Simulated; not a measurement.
# Optical spectrum of BeS, level by level, part 2 of 2

Settings are changed, step by step, from a base run on BeS. The cell comes from an older database entry, whose edges can differ from later determinations, mostly by under a per cent.

DFT, PBE, plane-wave PAW, default files, scalar-relativistic, independent-particle optical response without local fields.

So far, electronic dielectric constant ε∞, mean over x, y and z (by symmetry where fewer were run): step 2 (spectrum, PBE, no local fields) 5.72; step 5 (static response, r2SCAN) 4.96.

The database entry behind the starting cell differs from later determinations by our own check (0.1 to 0.3 % short, probably kX units), so it need not match the best structure at ambient conditions.

In doubt: masses and optical values from hybrid runs of this build are listed as unsure, which bears on optical spectra.

## 6. Volume, +2 % (continued)

The runs together. Table of Im ε by photon energy; read off at these points:

| photon energy (eV) | base run | volume, +2 % |
| --- | --- | --- |
| 5.00 | 0 | 0 |
| 5.50 | 0.378 | 0.548 |
| 6.00 | 9.21 | 10.0 |
| 6.50 | 16.3 | 17.2 |
| 6.90 | 24.7 | 24.6 |
| 7.00 | 24.5 | 22.6 |
| 7.50 | 14.1 | 14.1 |
| 8.00 | 10.9 | 10.8 |
| 8.50 | 8.51 | 8.06 |
| 9.00 | 6.18 | 5.89 |
| 9.50 | 4.61 | 4.42 |
| 10.00 | 3.51 | 3.36 |
| 10.50 | 2.70 | 2.59 |
| 11.00 | 2.25 | 2.22 |
| 11.50 | 2.29 | 2.20 |
| 12.00 | 1.89 | 1.83 |
| 12.50 | 1.72 | 1.72 |
| 13.00 | 1.54 | 1.47 |
| 13.50 | 1.20 | 1.14 |
| 14.00 | 1.00 | 0.977 |
| 14.50 | 0.855 | 0.837 |
| 15.00 | 0.800 | 0.763 |
| 15.50 | 0.641 | 0.624 |
| 16.00 | 0.583 | 0.576 |
| 16.50 | 0.526 | 0.516 |
| 17.00 | 0.471 | 0.459 |
| 17.50 | 0.425 | 0.417 |
| 18.00 | 0.384 | 0.378 |
| 18.50 | 0.319 | 0.314 |
| 19.00 | 0.317 | 0.370 |
| 19.50 | 0.365 | 0.382 |
| 20.00 | 0.352 | 0.275 |

ε∞ goes from 5.72 to 5.69, the least direct gap hardly moves (5.652 to 5.660 eV), the onset hardly moves (5.652 to 5.660 eV) and the main peak goes from 6.94 to 6.89 eV, at about the same cost.

## 7. Denser mesh, 15×15×15

A change of the response mesh tests the sum over the zone.

Contents of input.yaml:

```yaml
crystal:
  lattice:
    - [0.0, 2.425, 2.425]
    - [2.425, 0.0, 2.425]
    - [2.425, 2.425, 0.0]
  atoms:
    - { symbol: S, position: [0.75, 0.75, 0.75] }
    - { symbol: Be, position: [0.0, 0.0, 0.0] }
kpoints:
  mp_grid: { grid: [8, 8, 8] }
scf:
  occupations: { method: fixed }
hamiltonian:
  xc: pbe
  pseudopotentials: { kind: paw }
output:
  optics:
    e_range: [0, 20]
    de: 0.05
    sigma: 0.15
    nscf_kmesh: { grid: [15, 15, 15] }
    bands: auto
```

Command:

```bash
> dft run input.yaml --threads 2 --pin off --max-ram 5120MiB --backend cpu --events-out ev --progress --plain --runs-dir out
```

Numbers of over 12 decimals in the logs are rounded to 6 here.

What it wrote:

```text
[...]
Crystal: 2 atoms, lattice volume = 28.521 Å³
Basis set: ecut = 420 eV, 537 PW (Γ)
Bands: 8, of which v1, the nominal top of the filled ones, is band 4 counted from 1 (3 counted from 0)
[...]
k-points: 29 of 512 (time reversal used)
[...]
SCF 1 converged in 8 iterations: F = -996.963261 eV  dr2 = 1.22e-12
[...]
SCF converged after 8 iterations
Free energy (F): -996.963261 eV
[...]
Fermi energy:    5.339949 eV
[...]
(head of the table of spectra)
# eps_inf(xx yy zz) = 5.724436 5.724436 5.724436
# eps_inf_bands = all
# eps_inf_summed_bands(xx yy zz) = 5.716744 5.716744 5.716744
# eps_inf_completed(xx yy zz) = 5.724436 5.724436 5.724436
# k_sum = mesh_cells
# eps2_relative_error = 0.0004
# eps_inf_relative_error = 0.0037
# f_sum_n_eff(xx yy zz) = 6.939503 6.939503 6.939503 of n_electrons = 8.000000
# f_sum_n_eff_momentum_only(xx yy zz) = 9.044731 9.044731 9.044731
# n_bands = 23
# n_bands_set_by = photon_energy
# valid_up_to_ev = 33.872050
# evaluated_top_ev = 50.550000
# all_electron_strengths = true
# band_completion = completed
# lanczos_steps = 6
# wanted_up_to_ev = 25.647861
# change_inside_cells = 0.0000 (estimated)
```

Wall time 12 s (2 threads of Arm Neoverse V1, shared host); peak memory 0.48 GiB.

Read-outs, printed or worked out from the files:

```
electronic dielectric constant ε∞, mean over x, y and z (by symmetry where fewer were run) : 5.724
absorption onset, first axis (α over 10⁴ cm⁻¹, or the direct gap if that lies higher)      : 5.651 eV
main peak of Im epsilon, first axis                                                        : 6.943 eV
least direct gap on the mesh                                                               : 5.651 eV
spectra valid up to                                                                        : 33.87 eV
program's estimate of the k-sum error in Im epsilon                                        : 0.04 %
electrons in the f-sum                                                                     : 6.940
```

The runs together. The Im ε by photon energy; read off at these points:

| photon energy (eV) | base run | denser mesh, 15×15×15 |
| --- | --- | --- |
| 5 | 0 | 0 |
| 6 | 9.21 | 9.21 |
| 7 | 24.5 | 24.5 |
| 8 | 10.9 | 10.9 |
| 9 | 6.18 | 6.18 |
| 10 | 3.51 | 3.51 |
| 11 | 2.25 | 2.25 |
| 12 | 1.89 | 1.89 |
| 13 | 1.54 | 1.54 |
| 14 | 1.00 | 1.00 |
| 15 | 0.800 | 0.800 |
| 16 | 0.583 | 0.583 |
| 17 | 0.471 | 0.471 |
| 18 | 0.384 | 0.384 |
| 19 | 0.317 | 0.317 |
| 20 | 0.352 | 0.352 |

ε∞ stays at 5.72, the least direct gap stays at 5.65 eV, the onset stays at 5.65 eV and the main peak stays at 6.94 eV, at 1.3 times the base run's time.

## 8. Cost and result

Missteps, static runs and runs along another axis are left out of this table.

Times are for 2 threads of Arm Neoverse V1, shared host. The runs compared:

| no. | run | electronic dielectric constant ε∞, mean over x, y and z (by symmetry where fewer were run) | least direct gap on the mesh (eV) | time | memory (GiB) |
| --- | --- | --- | --- | --- | --- |
| 1 | spectrum | 5.724 | 5.652 | 9.3 s | 0.42 |
| 2 | base functional on a coarse mesh, 8×8×8 (k not converged) | 5.738 | 5.650 | 1.7 s | 0.24 |
| 3 | hybrid HSE06 (k not converged) | 4.853 | 6.870 | 5.3 min | 0.71 |
| 4 | volume, +2 % | 5.688 | 5.660 | 9.1 s | 0.42 |
| 5 | denser mesh, 15×15×15 | 5.724 | 5.651 | 12 s | 0.48 |

## 9. What came out

| Quantity | Value |
| --- | --- |
| electronic dielectric constant ε∞, mean over x, y and z (by symmetry where fewer were run) (independent particles) | 5.72 |
| absorption onset, first axis (α over 10⁴ cm⁻¹, or the direct gap if that lies higher) | 5.65 eV |
| main peak of Im epsilon, first axis | 6.94 eV |
| electronic dielectric constant ε∞, mean over x, y and z (by symmetry where fewer were run) (static response, r2SCAN) | 4.96 |

In words: ε∞ moves most in “hybrid HSE06, against base functional on a coarse mesh, 8×8×8” (-15 %). It changes by under 1 % in “volume, +2 %” and “denser mesh, 15×15×15”. Lines 0.15 eV wide carry a tail of absorption under the direct gap, past the threshold already at 5.44 eV. Across the runs of step 8 the electronic dielectric constant ε∞, mean over x, y and z (by symmetry where fewer were run) runs from 4.85 (hybrid HSE06 (k not converged)) to 5.74 (base functional on a coarse mesh, 8×8×8 (k not converged)), while the wall time spans a factor of 189. In the base spectrum excitons and phonon-assisted transitions are missing, and so are local fields; PBE gaps are as a rule too small, which pulls the onset down and ε∞ up. In the base run ε includes the program's bounded estimate of what the bands above those summed add. Besides steps told in other documents, this task had 1 step that ran out of time; those not told in a step above aren't shown.

[Logs are printed without paths, hosts, clocks, repeated set-up lines and the standing remarks that a program may print on its own settings, such as how far it seeks lower states.]

[Hosts, paths, dates, database ids (printed as entryN), source tags and the programs' standing remarks are cut or masked in the printed files.]
